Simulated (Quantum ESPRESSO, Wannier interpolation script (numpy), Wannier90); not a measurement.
# NbN: intrinsic spin Hall effect, part 2 of 2

Aim: the intrinsic spin Hall conductivity of NbN and its change with filling.

Quantum ESPRESSO and Wannier90; PBE, plane waves, spinors with spin–orbit coupling; Wannier interpolation.

So far. Step 2 (SCF on spinors): The run, held to time reversal, converged; its Fermi energy lies at 20.90 eV on this program's zero.

### Step 7. Check of the interpolation

Level of this step: PBE plane-wave DFT on spinors with spin-orbit coupling, PseudoDojo norm-conserving fully relativistic potentials; Wannier interpolation (Wannier90).

Before any sum the model is held against the path.

File w.win:

```
(the same file with)
geninterp = true
```

On the command line:

```console
$ OMP_NUM_THREADS=1 postw90.x w > geninterp.out
```

Output:

```text
[excerpt: banners, tables of k-points and intermediate centres left out]
                                    SYSTEM
                                    ------
                              Lattice Vectors (Ang)
                    a_1     0.000000   2.194500   2.194500
                    a_2     2.194500   0.000000   2.194500
                    a_3     2.194500   2.194500   0.000000
                   Unit Cell Volume:      21.13668  (Ang^3)
                        Reciprocal-Space Vectors (Ang^-1)
                    b_1    -1.431576   1.431576   1.431576
                    b_2     1.431576  -1.431576   1.431576
                    b_3     1.431576   1.431576  -1.431576
 *----------------------------------------------------------------------------*
 |   Site       Fractional Coordinate          Cartesian Coordinate (Ang)     |
 +----------------------------------------------------------------------------+
 | nb   1   0.50000   0.50000   0.50000   |    2.19450   2.19450   2.19450    |
 | n    1   0.00000   0.00000   0.00000   |    0.00000   0.00000   0.00000    |
 *----------------------------------------------------------------------------*
 *-------------------------------- POSTW90 -----------------------------------*
 |  Number of Wannier Functions               :                20             |
 |  Number of electrons per state             :                 1             |
 |  Scissor shift applied to conduction bands :             0.000             |
 |  Number of valence bands                   :       not defined             |
 |  Fermi energy (eV)                         :             0.000             |
 |  Output verbosity (1=low, 5=high)          :                 1             |
 |  Timing Level (1=low, 5=high)              :                 1             |
[... cut ...]
 |  Global interpolation k-points defined     :                 F             |
 *----------------------------------------------------------------------------*
 *----------------------------------------------------------------------------*
 *------------------------Generic Band Interpolation--------------------------*
 |  Compute Properties at given k-points      :                 T             |
 |  Calculate band gradients                  :                 F             |
 |  Write data into a single file             :                 T             |
 *----------------------------------------------------------------------------*
 *---------------------------------- K-MESH ----------------------------------*
 +----------------------------------------------------------------------------+
 |                    Distance to Nearest-Neighbour Shells                    |
 |                    ------------------------------------                    |
 |          Shell             Distance (Ang^-1)          Multiplicity         |
 |          -----             -----------------          ------------         |
 +----------------------------------------------------------------------------+
 | The b-vectors are chosen automatically                                     |
 | The following shells are used:                       1                     |
 +----------------------------------------------------------------------------+
 |                        Shell   # Nearest-Neighbours                        |
 |                        -----   --------------------                        |
 |                          1               8                                 |
 +----------------------------------------------------------------------------+
 | Completeness relation is fully satisfied [Eq. (B1), PRB 56, 12847 (1997)]  |
 +----------------------------------------------------------------------------+
 |                  b_k Vectors (Ang^-1) and Weights (Ang^2)                  |
 |                  ----------------------------------------                  |
 |            No.         b_k(x)      b_k(y)      b_k(z)        w_b           |
 |            ---        --------------------------------     --------        |
 +----------------------------------------------------------------------------+
 |                           b_k Directions (Ang^-1)                          |
 |                           -----------------------                          |
 |            No.           x           y           z                         |
 |            ---        --------------------------------                     |
 +----------------------------------------------------------------------------+
 Reading restart information from file w.chk :
 written on   at 02:39:04 ... done
 *---------------------------------------------------------------------------*
 |                      Generic Band Interpolation routines                  |
 *---------------------------------------------------------------------------*
 |                                All done.                                  |
 *---------------------------------------------------------------------------*
 *===========================================================================*
 *===========================================================================*
 All done: postw90 exiting
```

Hardware: 1 MPI rank of Arm Neoverse V1, shared host.

Wannier model against the run's bands. The electronic bands at the labelled points (eV, zero at the Fermi level; # counts the bands kept):

```tsv
point	#7	#8	#9	#10	#13	#14	#15	#16
Γ	-2.09	-2.09	-2.09	-2.09	-0.17	-0.17	-0.17	-0.17
halfway	-3.86	-3.86	0.65	0.65	1.48	1.48	3.04	3.04
X	-3.96	-3.96	1.61	1.61	2.74	2.74	4.06	4.06
halfway	-3.37	-3.37	2.47	2.47	2.65	2.65	4.25	4.25
U	-1.94	-1.94	1.99	1.99	4.22	4.22	4.55	4.55
halfway	-0.15	-0.15	0.09	0.09	4.04	4.04	5.03	5.03
K	-1.94	-1.94	1.99	1.99	4.22	4.22	4.55	4.55
halfway	-0.75	-0.75	-0.14	-0.14	2.07	2.07	5.70	5.70
Γ	-2.09	-2.09	-2.09	-2.09	-0.17	-0.17	-0.17	-0.17
halfway	-0.56	-0.56	-0.47	-0.47	3.62	3.62	3.62	3.62
L	1.31	1.31	1.32	1.32	6.76	6.76	6.81	6.81
```

The same for DFT:

```tsv
point	#7	#8	#9	#10	#13	#14	#15	#16
Γ	-2.09	-2.09	-2.09	-2.09	-0.17	-0.17	-0.17	-0.17
X	-3.98	-3.98	1.58	1.58	2.83	2.83	4.05	4.05
U	-1.95	-1.95	1.96	1.96	4.08	4.08	4.42	4.42
K	-1.95	-1.95	1.96	1.96	4.08	4.08	4.42	4.42
Γ	-2.09	-2.09	-2.09	-2.09	-0.17	-0.17	-0.17	-0.17
L	1.43	1.43	1.46	1.46	4.52	4.52	6.77	6.77
```

Read from the output:

```yaml
miss_along_the_path_near_the_fermi_energy_r_m_s: 0.0467 eV
miss_along_the_path_near_the_fermi_energy_largest: 0.1511 eV
```

### Step 8. Berry-phase sums

The spin Berry curvature peaks sharply where spin–orbit coupling splits states near the Fermi energy, so the sum is repeated on finer meshes, and a temperature smooths the occupation step.

A script takes Wannier90's subspace and gauge as they are, with no iterations of its own, and reads the exact spin matrices. Pairs of states closer than 0.02 eV are damped in the spin and orbital sums (the key broadening serves the optics alone). Meshes are rounded to multiples of the Wannier mesh, and the results are averaged over the point group, which imposes its zeros and equalities. 

File berry.in:

```
seed = w
model = wannier90
reduce_mesh = true
fermi_energy = 20.90272
temperature = 300
threads = 4
electrons = 10
meshes = 40 40 40  85 85 85  125 125 125
outer_window = 3.04 44.71
frozen_window = 3.04 23.9
broadening = 0.2
```

On the command line:

```console
$ python berry.py berry.in
```

Output:

```text
Wannier interpolation of Berry-phase quantities

 bands 32, functions 20, k-points 125 (5 5 5), neighbours 8
 states in the outer window: 28 to 30; frozen: 14 to 18
 subspace: Omega_I = 19.8739 A^2 [...]; least singular value of the projections 1.81e-01; [...]; share on the trial orbitals 0.9849
 total spread 23.3583 A^2
   n      centre (A)                     spread (A^2)
   1    2.1945    2.1945    2.1945     2.6298
   2    2.1945    2.1945    2.1945     2.6298
   3    2.1945    2.1945    2.1945     0.9293
   4    2.1945    2.1945    2.1945     0.9293
   5    2.1945    2.1945    2.1945     1.3644
   6    2.1945    2.1945    2.1945     1.3644
[...]
sums are averaged over 96 operations of the point group (48 with time reversal)
 Fermi level of the model for 10 electrons at 300 K: 20.8911 eV (-12 meV from the typed one)
 model ready after 7 s

 anomalous Hall conductivity at the Fermi level (S/cm)
   mesh            T = 0: yz          zx          xy    |  T: yz          zx          xy       seconds   points summed
   40   40   40          0.0         0.0         0.0  |         0.0         0.0         0.0      19.3     64000
   85   85   85          0.0         0.0         0.0  |         0.0         0.0         0.0       7.2     20625
  125  125  125          0.0         0.0         0.0  |         0.0         0.0         0.0      12.9     56875
 mesh 40 40 40: spin Hall z:xy x:yz y:zx    -138.5    -138.5    -138.5; orbital     381.3     381.3     381.3; Nernst   0.000   0.000   0.000
 mesh 85 85 85: spin Hall z:xy x:yz y:zx    -164.6    -164.6    -164.6; orbital     404.5     404.5     404.5; Nernst   0.000   0.000   0.000
 mesh 125 125 125: spin Hall z:xy x:yz y:zx    -156.3    -156.3    -156.3; orbital     398.2     398.2     398.2; Nernst   0.000   0.000   0.000
 largest part removed by the averaging on the shifted mesh 40 40 40 (noise of model and mesh): ahc 0, shc 12, ohc 190

 at the Fermi level, T = 300 K: states below 10.000, density of states 0.919 /eV a cell
[...]
plasma energies xx yy zz (eV):    9.876    9.876    9.876
[...]
spin Hall conductivity ((hbar/e) S/cm); rows current, columns field
   x         0.0        0.0        0.0
             0.0        0.0     -156.3
             0.0      156.3        0.0
   y         0.0        0.0      156.3
             0.0        0.0        0.0
          -156.3        0.0        0.0
   z         0.0     -156.3        0.0
           156.3        0.0        0.0
             0.0        0.0        0.0
 orbital (atom-centred) Hall conductivity ((hbar/e) S/cm); rows current, columns field
   x         0.0        0.0        0.0
             0.0        0.0      398.2
             0.0     -398.2        0.0
   y         0.0        0.0     -398.2
             0.0        0.0        0.0
           398.2        0.0        0.0
   z         0.0      398.2        0.0
          -398.2        0.0        0.0
             0.0        0.0        0.0
[...]
done after 46 s
```

Wall time 47 s (4 threads); peak memory 0.23 GiB.

The model follows the run's bands within 1.5 eV of the Fermi energy to 47 meV r.m.s. and 151 meV at worst, inside the 50 and 400 meV that were set as limits.

On the meshes from coarse to fine the spin Hall component z:xy at 300 K reads -138, -165 and -156 (hbar/e) S/cm. The last step changes it by about 5 %.

T = 300 K, mesh [125, 125, 125]. Spin Hall conductivity, z:xy = x:yz = y:zx against shift of the Fermi energy, zero at the neutral filling:

shift of the Fermi energy (eV), spin Hall conductivity, z:xy = x:yz = y:zx ((hbar/e) S/cm) and a bar from the least value:
```
    -1.50         33 ##############################
    -1.40         21 #############################
    -1.35         14 #############################
    -1.25          0 ############################
    -1.20         -9 ###########################
    -1.10        -29 ##########################
    -1.00        -53 #########################
    -0.95        -64 ########################
    -0.85        -86 #######################
    -0.75       -100 ######################
    -0.70       -103 ######################
    -0.60       -104 #####################
    -0.55       -104 #####################
    -0.45       -101 ######################
    -0.35        -98 ######################
    -0.30        -97 ######################
    -0.20        -98 ######################
    -0.10       -116 #####################
    -0.05       -137 ###################
     0.00       -156 ##################
     0.05       -165 ##################
     0.10       -172 #################
     0.20       -191 ################
     0.30       -217 ##############
     0.35       -226 ##############
     0.45       -242 #############
     0.55       -282 ##########
     0.60       -321 ########
     0.70       -449 
     0.75       -393 ###
     0.85       -257 ############
     0.95       -303 #########
     1.00       -344 #######
     1.10       -415 ##
     1.20       -440 #
     1.25       -442 
     1.35       -393 ###
     1.40       -376 #####
     1.50       -366 #####
```

Lorentzian half width 0.2 eV; sound only where both levels lie in the frozen window. Table of interband conductivity, Re xx = Re yy = Re zz by photon energy:

photon energy (eV), interband conductivity, Re xx = Re yy = Re zz (S/cm) and a bar from the least value:
```
    0.000       5298 ###########################
    0.200       5713 ##############################
    0.400       5357 ############################
    0.600       4380 #####################
    0.800       3275 ##############
    1.000       2585 #########
    1.200       2203 #######
    1.400       1975 #####
    1.600       1851 ####
    1.800       1801 ####
    2.000       1747 ####
    2.200       1569 ###
    2.400       1349 #
    2.600       1224 
    2.800       1190 
    3.000       1238 
    3.200       1338 #
    3.400       1496 ##
    3.600       1750 ####
    3.800       2086 ######
    4.000       2418 ########
    4.200       2713 ##########
    4.400       3000 ############
    4.600       3321 ##############
    4.800       3697 #################
    5.000       4144 ####################
    5.200       4695 #######################
    5.400       5332 ###########################
    5.600       5619 #############################
    5.800       5232 ###########################
    6.000       5005 #########################
```

### Step 9. Spin Hall conductivity by postw90

postw90 gives one component by its own formula, as a check of size and sign.

File w.win:

```
(the same file with)
berry = true
berry_task = shc
shc_method = qiao
berry_kmesh = 25 25 25
shc_alpha = 1
shc_beta = 2
shc_gamma = 3
kubo_adpt_smr = false
kubo_smr_fixed_en_width = 0.02
fermi_energy_min = 19.9027
fermi_energy_max = 21.9027
fermi_energy_step = 0.1
```

On the command line:

```console
$ OMP_NUM_THREADS=1 mpirun -n 4 postw90.x w > shc.out
```

Output:

```text
[excerpt: banners, tables of k-points and intermediate centres left out]
                                    SYSTEM
                                    ------
                              Lattice Vectors (Ang)
                    a_1     0.000000   2.194500   2.194500
                    a_2     2.194500   0.000000   2.194500
                    a_3     2.194500   2.194500   0.000000
                   Unit Cell Volume:      21.13668  (Ang^3)
                        Reciprocal-Space Vectors (Ang^-1)
                    b_1    -1.431576   1.431576   1.431576
                    b_2     1.431576  -1.431576   1.431576
                    b_3     1.431576   1.431576  -1.431576
 *----------------------------------------------------------------------------*
 |   Site       Fractional Coordinate          Cartesian Coordinate (Ang)     |
 +----------------------------------------------------------------------------+
 | nb   1   0.50000   0.50000   0.50000   |    2.19450   2.19450   2.19450    |
 | n    1   0.00000   0.00000   0.00000   |    0.00000   0.00000   0.00000    |
 *----------------------------------------------------------------------------*
 *-------------------------------- POSTW90 -----------------------------------*
 |  Number of Wannier Functions               :                20             |
 |  Number of electrons per state             :                 1             |
 |  Scissor shift applied to conduction bands :             0.000             |
 |  Number of valence bands                   :       not defined             |
 |  Fermi energy     :      21 steps from   19.903 to   21.903 eV             |
 |  Output verbosity (1=low, 5=high)          :                 1             |
 |  Timing Level (1=low, 5=high)              :                 1             |
[... cut ...]
 +----------------------------------------------------------------------------+
 | Completeness relation is fully satisfied [Eq. (B1), PRB 56, 12847 (1997)]  |
 +----------------------------------------------------------------------------+
 |                  b_k Vectors (Ang^-1) and Weights (Ang^2)                  |
 |                  ----------------------------------------                  |
 |            No.         b_k(x)      b_k(y)      b_k(z)        w_b           |
 |            ---        --------------------------------     --------        |
 +----------------------------------------------------------------------------+
 |                           b_k Directions (Ang^-1)                          |
 |                           -----------------------                          |
 |            No.           x           y           z                         |
 |            ---        --------------------------------                     |
 +----------------------------------------------------------------------------+
 Reading restart information from file w.chk :
 written on   at 02:39:04 ... done
 Reading overlaps from w.mmn in get_AA_R
 Reading spin matrices from w.spn in get_SS_R : Created
 Reading spin matrices from w.spn in get_SHC_R : Created
 Reading overlaps from w.mmn in get_SHC_R
 Properties calculated in module  b e r r y
   * Spin Hall Conductivity
     Qiao's SHC (Phys.Rev.B 98.214402)
     Fermi energy scan
 Calculation started
   k-points       wall      diff
 Interpolation grid: 25 25 25
 Using fixed smearing
       fixed smearing width    0.020 eV
 Output data files related to Spin Hall conductivity:
   * w-shc-fermiscan.dat
 All done: postw90 exiting
```

T = 0 K, mesh [25, 25, 25]. Spin Hall conductivity, z:xy against shift of the Fermi energy, zero at the Fermi energy typed for the model:

```tsv
shift of the Fermi energy (eV)	spin Hall conductivity, z:xy ((hbar/e) S/cm)
-1.000	-310
-0.900	-140
-0.800	-52.1
-0.700	-57.4
-0.600	-656
-0.500	-30.5
-0.400	-309
-0.300	-90.3
-0.200	-273
-0.100	-359
0.000	-307
0.100	-155
0.200	-96
0.300	-172
0.400	-401
0.500	-158
0.600	-338
0.700	-1514
0.800	-147
0.900	-328
1.000	-314
```

The scan is centred on the Fermi energy typed for the model. At zero temperature and on this coarse mesh it is a rough check: at zero shift it gives -307, and the dense sum at 300 K gave -156 for this component.

### Step 10. By hand

The volume an atom is 10.57 Å³, and its cube root, d = 2.19 Å, serves as a length scale. One conductance quantum over that length gives (e²/h)/d = 3.874×10⁻⁵ S / 2.19×10⁻⁸ cm = 1769 S/cm. The computed -156 (ħ/e) × S/cm is -0.09 of that. For a sample with a resistivity of 50 μΩ cm (σ = 2×10⁴ S/cm, a value assumed for the example) the spin Hall angle, θ = (2e/ħ) σ_s/σ, would be 2 × -156/20000 = -1.6 %; authors who leave out the factor 2 quote half of that.

### Step 11. Summary of results

| Quantity | Value |
| --- | --- |
| spin Hall conductivity z:xy (spin:current,field) at 300 K | -156 (hbar/e) S/cm |
| Wannier functions | 20, miss along the path 47 meV r.m.s. near the Fermi energy |

What this shows: The spin Hall conductivity z:xy is -156 (hbar/e) S/cm. Within ±1.0 eV this spin Hall component is largest in size, about -449, with the Fermi energy shifted by 0.70 eV; away from zero shift the mesh wasn't checked. Only the intrinsic part is computed; wherever there are carriers, scattering adds side-jump and skew parts of either sign.

[Logs and program files are shortened in this print: banners, set-up blocks, solver, clock and traceback lines can be left out without a mark of their own.]

[Logs are printed without paths, hosts, clocks, repeated set-up lines and the standing remarks that a program may print on its own settings, such as how far it seeks lower states.]

[Hosts, paths, dates, database ids (printed as entryN), source tags and the programs' standing remarks are cut or masked in the printed files.]

[Where a cell is said to come from a database of computed structures, the database is the Materials Project.]

[Lattice constants of own cells that a recipe calls measured were typed without a cited source.]

[This study's Quantum ESPRESSO runs used version 7.5.]
